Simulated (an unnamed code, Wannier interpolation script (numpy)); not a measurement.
**Fe: cost and accuracy of the Hall conductivities**

Cheaper and tighter settings are run for Fe. Which results move, and what do they cost?

Main program and level: unnamed code; PBEsol, plane waves, spinors with spin–orbit coupling; Wannier interpolation.

**1. Set-up**

The structure is orthorhombic, space group Fmmm (No. 69). Conventional cell: a = 3.400 Å, b = 3.452 Å, c = 3.710 Å, α = 90.00°, β = 90.00°, γ = 90.00°. Fe has 12 Fe at 2.42 to 2.53 Å nearest.

The cell is taken from the Materials Project. This is not the structure that the element takes at ambient conditions.

**2. The state with spin–orbit coupling, the unnamed code**

Anomalous and spin Hall currents need spin–orbit coupling here, so the states are spinors from the start. The run fixes the density and the energy scale for the windows of the Wannier step. With the coupling on, the direction of the moments lowers the symmetry and decides which components may be finite. A path through the zone is solved too, as a test for the model.

Starting order: parallel moments, majority spin along (0.00, 0.00, 1.00).

Contents of input.yaml:

```yaml
crystal:
  lattice:
    - [1.7000753688, -1.7262356591, 0.0]
    - [1.7000753688, 1.7262356591, 0.0]
    - [0.0, 0.0, 3.7097032485]
  atoms:
    - { symbol: Fe, position: [0.5, 0.5, 0.5], spin: 2.8, spin_axis: [0.0, 0.0, 1.0] }
    - { symbol: Fe, position: [0.0, 0.0, 0.0], spin: 2.8, spin_axis: [0.0, 0.0, 1.0] }
kpoints:
  mp_grid: { grid: [7, 7, 5] }
  band_path:
    path:
      - [0.0, 0.0, 0.0]
      - [-0.5, 0.5, 0.0]
      - [-0.2824614287, 0.7175385713, 0.0]
      - [0.2824614287, 0.2824614287, 1.0]
      - [0.0, 0.0, 1.0]
      - [-0.2912211874, 0.2912211874, 1.0]
    npoints: 15
scf:
  occupations: { method: fermi_dirac, width: 0.05 }
  n_extra_bands: 22
  max_iter: 120
hamiltonian:
  xc: pbesol
  pseudopotentials: { kind: nc_fr }
magnetization:
  noncollinear: true
  spin_orbit: true
basis:
  ecutwfc: 860.0
output:
  write_bands: true
  eigenvalues: true
checkpoint:
  write: ck
```

Launch:

```bash
> dft run input.yaml --threads 2 --pin off --max-ram 5120MiB --backend cpu --events-out ev --progress --plain --runs-dir out
```

Numbers of over 12 decimals in the logs are rounded to 6 here.

Output:

```text
Warning: basis.ecutwfc = 860 eV is below the records' recommended 1224.512381 eV, and the density's cutoff is lower with it unless basis.ecutrho_ratio is high enough to keep the records' density cutoff: compare with a run at a higher cutoff
scf.n_extra_bands = 22 over 32 filled bands (N_el = 32.0): the run solves 54 bands
Engine: dft, aarch64-unknown-linux-gnu
Pseudopotentials: kind: nc_fr
[...]
k-point 0: bands = [... 28 lower, 19.0627, 19.3852, 19.4779, 19.4939, 19.6261, 20.4913, 20.9265, 21.1964, ... 18 higher]
  k-point 1: bands = [... 28 lower, 18.9999, 19.1370, 19.2326, 19.3197, 19.6663, 19.8125, 20.0873, 20.2282, ... 18 higher]
  k-point 2: bands = [... 28 lower, 18.5289, 18.6145, 18.7066, 18.8626, 19.1888, 19.5676, 20.2423, 20.3519, ... 18 higher]
  k-point 47: bands = [... 28 lower, 18.4945, 18.7642, 19.7398, 19.7701, 20.7230, 20.7835, 21.9008, 21.9113, ... 18 higher]
[key lines of the parts left out:]
SCF converged after 14 iterations
Magnetization: |M| = 4.4957 μB,  M = (+0.0000, -0.0000, +4.4957) μB
Free energy (F): -6811.262945 eV
Fermi energy:    19.432193 eV
```

Run time: 45 s. Hardware: 2 threads of Arm Neoverse V1, shared host; peak memory 0.46 GiB; 88 s of CPU time.

Numbers from this step:

```
Fermi energy  : 19.43 eV
magnetization : 4.496 μB
```

The run ends ferromagnetic, in the typed pattern.

The cutoff lies under the one recommended for these potentials, to save time; total energies need not be converged at it.

**3. The Wannier set**

Hall sums need up to millions of k-points, far too many to solve directly. Wannier functions carry the Hamiltonian from a coarse mesh to any point. States in the frozen window are kept exactly on the mesh, and the wide outer window gives the s and p orbitals states to project on.

Trial orbitals: Fe 4s, Fe 4p and Fe 3d (36 spinor functions). The windows are counted from the Fermi energy of the run before: outer to 48.0 eV above it, frozen to 2.0 eV.

input.yaml, the sections that differ from step 2:

```yaml
kpoints:
  mp_grid: { grid: [7, 7, 5] }
checkpoint:
  read: ck
  post_process_only: true
output:
  wannier:
    kmesh: [5, 5, 3]
    projections:
      - { species: Fe, l: s, shell: 4 }
      - { species: Fe, l: p, shell: 4 }
      - { species: Fe, l: d, shell: 3 }
    seedname: w
    disentanglement:
      window: [10.41, 67.43]
      frozen_window: [10.41, 21.43]
      conv_tol: 1.0e-07
      mix: 0.5
    minimise: true
    conv_tol: 1.0e-05
    max_iter: 1500
    write_tb: true
    ahc: { kmesh: [20, 20, 12], sigma_tolerance_s_per_cm: 25.0 }
# crystal, scf, hamiltonian, magnetization, basis: as in step 2
```

Output:

```text
[...]
Fe: the file doesn't list 4p, so it is added from the neutral free atom
[...]
Crystal: 2 atoms, lattice volume = 21.774 Å³
Basis set: ecut = 860 eV, 1249 PW (Γ)
Bands: 54, of which v1, the nominal top of the filled ones, is band 32 counted from 1 (31 counted from 0)
Symmetry: 8 space group operations + 8 with time reversal
[...]
k-points: 48 of 245 (time reversal used)
[...]
WARN: <dir> 5248 periodic images of 5212 elements of H(R) lie 4.88e-4 to 1.95e-3 Å beyond their element's nearest image, near the 9.77e-4 Å window within which an element is shared among its images; whether they share it moves the interpolated H(k) by 1.6e-1 eV (Frobenius norm, root mean square over the Brillouin zone); at the model's own mesh points H(k) does not change
[key lines of the parts left out:]
Magnetization: |M| = 4.4957 μB,  M = (-0.0000, -0.0000, +4.4957) μB
Free energy (F): -6811.262945 eV
Fermi energy:    19.432193 eV
```

Elapsed: 4.2 min, on 2 threads; peak memory 0.8 GiB.

This step gave:

```
gauge-invariant spread                         : 20.38 Å²
total spread                                   : 26.04 Å²
line searches of the spread                    : 54
subspace iterations                            : 93
mean miss of frozen states between mesh points : 0.005519 eV
```

The run warns that some states missed the solver's threshold; the test on the path below shows whether that reached the model.

**4. Sums over the zone**

Now the model is summed over the zone. Several meshes show the convergence; the finer ones use the symmetry of the state to skip equivalent points.

A script picks the subspace from the projections, lowers the spread by a short descent, and takes spin and orbital operators from the orthonormalised projections. Pairs of states closer than 0.02 eV are damped in the spin and orbital sums (the key broadening serves the optics alone). Meshes are rounded to multiples of the Wannier mesh, and the results are averaged over the point group, which imposes its zeros and equalities. The tops of the windows are set anew from the energies on the Wannier mesh. The key l_leaves_out drops the listed p shells from the orbital operator. Vectors are given as (σ_yz, σ_zx, σ_xy). The axis is that of the majority spin, which the programs print as a positive magnetization (up less down electrons); the magnetic moment of electrons points against their spin, so papers that count along it give the other sign.

Contents of berry.in:

```
seed = w
model = projections
fermi_energy = 19.43219
temperature = 300
threads = 2
electrons = 16
moments = -0.000 -0.000 2.234  -0.000 -0.000 2.234
meshes = 15 15 9  30 30 18  45 45 27
reduce_mesh = true
outer_window = 10.41 67.32
frozen_window = 10.41 21.43
subspace_iterations = 15
spread_steps = 150
start = atomic
l_leaves_out = 3 4  # p shells of the metals
broadening = 0.05
plane = -0.5 -0.5 -0.0  1 0 0  0 1 0
plane_points = 61
node_window = 0.2
node_mesh = 14
tight_binding_limit = true
bands_file = bands.tsv
path = 0 0 0  -0.5 0.5 0  -0.28246143 0.71753857 0  0.28246143 0.28246143 1  0 0 1  -0.29122119 0.29122119 1
check_window = 1.5
```

Launch:

```bash
> python berry.py berry.in
```

Output:

```text
Wannier interpolation of Berry-phase quantities

 bands 85, functions 36, k-points 75 (5 5 3), neighbours 8
 states in the outer window: 56 to 68; frozen: 16 to 22
 subspace: Omega_I = 20.3779 A^2 after 15 iterations; least singular value of the projections 6.49e-02; spread descent 16 steps; share on the trial orbitals 0.9885
 total spread 33.1500 A^2
   n      centre (A)                     spread (A^2)
   1    1.7001    0.0000    1.8549     1.3187
   2    1.7001    0.0000    1.8549     1.3447
   3    0.0000    0.0000    0.0000     1.3187
   4    0.0000    0.0000    0.0000     1.3447
   5    1.7001    0.0000    1.8549     1.4744
   6    1.7001    0.0000    1.8549     1.5229
[...]
sums are averaged over 8 operations of the point group (4 with time reversal)
 Fermi level of the model for 16 electrons at 300 K: 19.4453 eV (+13 meV from the typed one)

 bands on the path within 1.5 eV of the Fermi level: miss against the run's own, r.m.s. 37.9 meV, largest 310 meV (1320 levels)
 model ready after 10 s

 anomalous Hall conductivity at the Fermi level (S/cm)
   mesh            T = 0: yz          zx          xy    |  T: yz          zx          xy       seconds   points summed
   15   15    9          0.0         0.0      -905.6  |         0.0         0.0     -1062.8       3.2      2025
   30   30   18          0.0         0.0     -1291.8  |         0.0         0.0     -1539.9       5.9      3900
   45   45   27          0.0         0.0      -909.3  |         0.0         0.0     -1084.5      14.0      9375
 mesh 15 15 9: spin Hall z:xy x:yz y:zx    -279.5    2853.5    2165.4; orbital    2005.8    1522.5    2486.2; Nernst   0.000   0.000  -2.766
 mesh 30 30 18: spin Hall z:xy x:yz y:zx    -188.7    1474.1     645.8; orbital    1812.2    1579.5    2362.6; Nernst   0.000   0.000  -3.705
 mesh 45 45 27: spin Hall z:xy x:yz y:zx    -223.1    1794.6     800.6; orbital    1976.2    1756.7    2467.7; Nernst   0.000   0.000  -4.517
 without the off-diagonal position elements, mesh 30 30 18, at T:         0.0         0.0     -1535.0
 largest part removed by the averaging on the shifted mesh 15 15 9 (noise of model and mesh): ahc 63, shc 792, ohc 57

 at the Fermi level, T = 300 K: states below 15.997, density of states 2.339 /eV a cell
 anomalous Nernst conductivity yz zx xy (A/(m K)):     0.000     0.000    -4.517
 plasma energies xx yy zz (eV):    6.131    6.131    6.247
 spin moment of the model (muB):    0.000    0.000    4.572
 orbital moment about the atoms (muB):   0.0000   0.0000   0.1244
 spin Hall conductivity ((hbar/e) S/cm); rows current, columns field
   x         0.0        0.0        0.0
             0.0        0.0     1794.6
             0.0    -1016.9        0.0
   y         0.0        0.0    -1881.1
             0.0        0.0        0.0
           800.6        0.0        0.0
   z         0.0     -223.1        0.0
           250.6        0.0        0.0
             0.0        0.0        0.0
 orbital (atom-centred) Hall conductivity ((hbar/e) S/cm); rows current, columns field
   x         0.0        0.0        0.0
             0.0        0.0     1756.7
             0.0    -2470.8        0.0
   y         0.0        0.0    -1815.2
             0.0        0.0        0.0
          2467.7        0.0        0.0
   z         0.0     1976.2        0.0
         -2166.1        0.0        0.0
             0.0        0.0        0.0
[...]
curvature map on 61 x 61 points: largest |Omega| x y z (A^2)        0.0        0.0       93.3

 touching points of neighbouring bands within 0.2 eV: 40 found (5 s; the search isn't exhaustive)
    k (fractional)              lower band  E-EF (eV)  Chern number
  -0.4206   0.2944  -0.2046       15      -0.120 line or unresolved
   0.2944  -0.4206  -0.2046       15      -0.120 line or unresolved
  -0.2712   0.4373   0.2265       15      -0.107 line or unresolved
   0.4373  -0.2712   0.2265       15      -0.107 line or unresolved
  -0.4066  -0.3349   0.4909       15      -0.129 line or unresolved
  -0.3349  -0.4066   0.4909       15      -0.129 line or unresolved
   0.4390  -0.2747  -0.1303       15      -0.149 line or unresolved
  -0.2747   0.4390  -0.1303       15      -0.149 line or unresolved
  -0.2710  -0.4204   0.2220       14      -0.196 line or unresolved
  -0.4204  -0.2710   0.2220       14      -0.196 line or unresolved
   0.1727  -0.4880  -0.5000       17      -0.034 line or unresolved
  -0.4880   0.1727   0.5000       17      -0.034 line or unresolved
  -0.4147  -0.3498  -0.0632       13      -0.184 line or unresolved
  -0.3498  -0.4147  -0.0632       13      -0.184 line or unresolved
  -0.4866  -0.4872   0.3050       13       0.074 line or unresolved
  -0.1182   0.1344   0.1522       16      -0.134 line or unresolved
   0.1344  -0.1182   0.1522       16      -0.134 line or unresolved
  -0.4785  -0.3675   0.2367       14       0.163 line or unresolved
  -0.3675  -0.4785   0.2367       14       0.163 line or unresolved
   0.0863   0.0724  -0.4065       17      -0.111 line or unresolved
   0.4332  -0.2052  -0.2593       15      -0.157 line or unresolved
  -0.2052   0.4332  -0.2593       15      -0.157 line or unresolved
   0.0105  -0.0452   0.0194       15       0.011 line or unresolved
  -0.0452   0.0105   0.0194       15       0.011 line or unresolved
   0.1538   0.0106  -0.1382       16      -0.139 line or unresolved
   0.0106   0.1538  -0.1382       16      -0.139 line or unresolved
  -0.3944   0.3673  -0.0625       13      -0.081 line or unresolved
   0.3673  -0.3944  -0.0625       13      -0.081 line or unresolved
   0.2944  -0.4829   0.1508       14      -0.077 line or unresolved
  -0.4829   0.2944   0.1508       14      -0.077 line or unresolved
  -0.2852   0.1480   0.0241       16      -0.132 line or unresolved
   0.1480  -0.2852   0.0241       16      -0.132 line or unresolved
   0.4570  -0.3476  -0.1386       13      -0.013 line or unresolved
  -0.3476   0.4570  -0.1386       13      -0.013 line or unresolved
  -0.3435   0.3670   0.0198       14      -0.069 line or unresolved
   0.3670  -0.3435   0.0198       14      -0.069 line or unresolved
   0.4536   0.2962   0.2250       14      -0.104 line or unresolved
   0.2962   0.4536   0.2250       14      -0.104 line or unresolved
  -0.1380   0.0079   0.1452       16      -0.086 line or unresolved
   0.0079  -0.1380   0.1452       16      -0.086 line or unresolved

 done after 47 s
```

Run time: 47 s. Hardware: 2 threads; peak memory 0.39 GiB; 77 s of CPU time.

The model follows the run's bands within 1.5 eV of the Fermi energy to 38 meV r.m.s. and 310 meV at worst, inside the 50 and 400 meV that were set as limits.

On the meshes from coarse to fine the Hall conductivity along the spin axis at 300 K reads -1063, -1540 and -1084 S/cm. The last step changes it by about 42 %, so the sum is not converged.

On the meshes from coarse to fine the spin Hall component z:xy at 300 K reads -280, -189 and -223 (hbar/e) S/cm. The last step changes it by about 15 %, so the sum is not converged.

T = 300 K, mesh [45, 45, 27]. Table of anomalous Hall conductivity, xy by shift of the Fermi energy, zero at the neutral filling:

shift of the Fermi energy (eV), anomalous Hall conductivity, xy (S/cm) and a bar from the least value:
```
    -1.50       -111 #########################
    -1.35        182 ##############################
    -1.20        185 ##############################
    -1.05       -382 ####################
    -0.95       -418 ####################
    -0.80       -364 #####################
    -0.65      -1038 #########
    -0.50      -1495 ##
    -0.35      -1386 ####
    -0.20      -1582 
    -0.05      -1599 
     0.00      -1084 #########
     0.05       -971 ###########
     0.20       -922 ###########
     0.35       -854 #############
     0.50       -664 ################
     0.65       -469 ###################
     0.80       -337 #####################
     0.95       -258 #######################
     1.05       -211 #######################
     1.20       -252 #######################
     1.35       -267 ######################
     1.50       -524 ##################
```

T = 300 K, mesh [45, 45, 27]. Table of spin Hall conductivity, z:xy by shift of the Fermi energy, zero at the neutral filling:

```csv
shift of the Fermi energy (eV),"spin Hall conductivity, z:xy ((hbar/e) S/cm)"
-1.50,-314
-1.40,-408
-1.30,-438
-1.20,-307
-1.10,-169
-1.00,-50
-0.90,-23.9
-0.80,13
-0.65,239
-0.55,336
-0.45,498
-0.35,675
-0.25,463
-0.15,-56.3
-0.05,-154
0.00,-223
0.05,-292
0.15,-319
0.25,-244
0.35,-225
0.45,-211
0.55,-151
0.65,-81.4
0.80,-84.1
0.90,-109
1.00,-68
1.10,-68.7
1.20,-58.2
1.30,-80
1.40,-196
1.50,-204
```

**5. SCF on spinors, the unnamed code**

The chain is run anew with the cutoff, the self-consistent mesh, the Wannier mesh and the top of the frozen window raised together, so their effects aren't told apart.

Starting order: parallel moments, majority spin along (0.00, 0.00, 1.00).

input.yaml, the sections that differ from step 3:

```yaml
kpoints:
  mp_grid: { grid: [9, 9, 6] }
  band_path:
    path:
      - [0.0, 0.0, 0.0]
      - [-0.5, 0.5, 0.0]
      - [-0.2824614287, 0.7175385713, 0.0]
      - [0.2824614287, 0.2824614287, 1.0]
      - [0.0, 0.0, 1.0]
      - [-0.2912211874, 0.2912211874, 1.0]
    npoints: 15
basis:
  ecutwfc: 980.0
output:
  write_bands: true
  eigenvalues: true
checkpoint:
  write: ck
# crystal, scf, hamiltonian, magnetization: as in step 3
```

Launch:

```bash
> dft run input.yaml --threads 2 --pin off --max-ram 5120MiB --backend cpu --events-out ev --progress --plain --runs-dir out
```

Output:

```text
[...]
Crystal: 2 atoms, lattice volume = 21.774 Å³
Basis set: ecut = 980 eV, 1515 PW (Γ)
Bands: 54, of which v1, the nominal top of the filled ones, is band 32 counted from 1 (31 counted from 0)
Symmetry: 8 space group operations + 8 with time reversal
[...]
k-points: 100 of 486 (time reversal used)
[...]
k-point 0: bands = [... 28 lower, 19.0746, 19.4530, 19.4685, 19.5736, 19.6268, 20.5313, 20.9323, 21.2087, ... 18 higher]
  k-point 1: bands = [... 28 lower, 19.0235, 19.2557, 19.3641, 19.6166, 19.7127, 19.7635, 20.3392, 20.3671, ... 18 higher]
  k-point 2: bands = [... 28 lower, 18.5735, 18.7707, 18.8626, 18.9064, 19.3378, 19.8351, 20.0163, 20.1399, ... 18 higher]
  k-point 99: bands = [... 28 lower, 18.2197, 18.2197, 19.8108, 19.8108, 20.6537, 20.6537, 22.0918, 22.0918, ... 18 higher]
[key lines of the parts left out:]
SCF converged after 14 iterations
Magnetization: |M| = 4.6314 μB,  M = (-0.0000, +0.0000, +4.6314) μB
Free energy (F): -6813.183684 eV
Fermi energy:    19.470360 eV
```

Wall time 99 s (2 threads); peak memory 0.68 GiB.

Numbers from this step:

* Fermi energy: 19.47 eV
* magnetization: 4.631 μB

The run ends ferromagnetic, in the typed pattern.

Against the run before, the free energy moves by -960 meV an atom.

**6. The Wannier set**

The Wannier step is made anew for this run.

Trial orbitals: Fe 4s, Fe 4p and Fe 3d (36 spinor functions). The windows are counted from the Fermi energy of the run before: outer to 48.0 eV above it, frozen to 3.0 eV.

input.yaml, the sections that differ from step 5:

```yaml
kpoints:
  mp_grid: { grid: [9, 9, 6] }
checkpoint:
  read: ck
  post_process_only: true
output:
  wannier:
    kmesh: [6, 6, 4]
    projections:
      - { species: Fe, l: s, shell: 4 }
      - { species: Fe, l: p, shell: 4 }
      - { species: Fe, l: d, shell: 3 }
    seedname: w
    disentanglement:
      window: [10.41, 67.47]
      frozen_window: [10.41, 22.47]
      conv_tol: 1.0e-07
      mix: 0.5
    minimise: true
    conv_tol: 1.0e-05
    max_iter: 1500
    write_tb: true
    ahc: { kmesh: [18, 18, 12], sigma_tolerance_s_per_cm: 10.0 }
# crystal, scf, hamiltonian, magnetization, basis: as in step 5
```

Output:

```text
[...]
Fe: the file doesn't list 4p, so it is added from the neutral free atom
[...]
Crystal: 2 atoms, lattice volume = 21.774 Å³
Basis set: ecut = 980 eV, 1515 PW (Γ)
Bands: 54, of which v1, the nominal top of the filled ones, is band 32 counted from 1 (31 counted from 0)
Symmetry: 8 space group operations + 8 with time reversal
[...]
k-points: 100 of 486 (time reversal used)
[...]
k-point 0: bands = [... 28 lower, 19.0746, 19.4530, 19.4685, 19.5736, 19.6268, 20.5313, 20.9323, 21.2087, ... 18 higher]
  k-point 1: bands = [... 28 lower, 19.0235, 19.2557, 19.3641, 19.6166, 19.7127, 19.7635, 20.3392, 20.3671, ... 18 higher]
  k-point 2: bands = [... 28 lower, 18.5735, 18.7707, 18.8626, 18.9064, 19.3378, 19.8351, 20.0163, 20.1399, ... 18 higher]
  k-point 99: bands = [... 28 lower, 18.2197, 18.2197, 19.8108, 19.8108, 20.6537, 20.6537, 22.0918, 22.0918, ... 18 higher]
[...]
[key lines of the parts left out:]
Magnetization: |M| = 4.6314 μB,  M = (-0.0000, -0.0000, +4.6314) μB
Free energy (F): -6813.183684 eV
Fermi energy:    19.470360 eV
```

It took 12 min on 2 threads; peak memory 1.7 GiB.

This step gave:

| Item | Value |
| --- | --- |
| gauge-invariant spread | 21.24 Å² |
| total spread | 27.17 Å² |
| line searches of the spread | 61 |
| subspace iterations | 87 |
| mean miss of frozen states between mesh points | 0.004553 eV |

The run warns that some states missed the solver's threshold; the test on the path below shows whether that reached the model.

[end of part 1 of 3]

[Logs and program files are shortened in this print: banners, set-up blocks, solver, clock and traceback lines can be left out without a mark of their own.]

[Logs are printed without paths, hosts, clocks, repeated set-up lines and the standing remarks that a program may print on its own settings, such as how far it seeks lower states.]

[Hosts, paths, dates, database ids (printed as entryN), source tags and the programs' standing remarks are cut or masked in the printed files.]

[Where a cell is said to come from a database of computed structures, the database is the Materials Project.]

[Lattice constants of own cells that a recipe calls measured were typed without a cited source.]
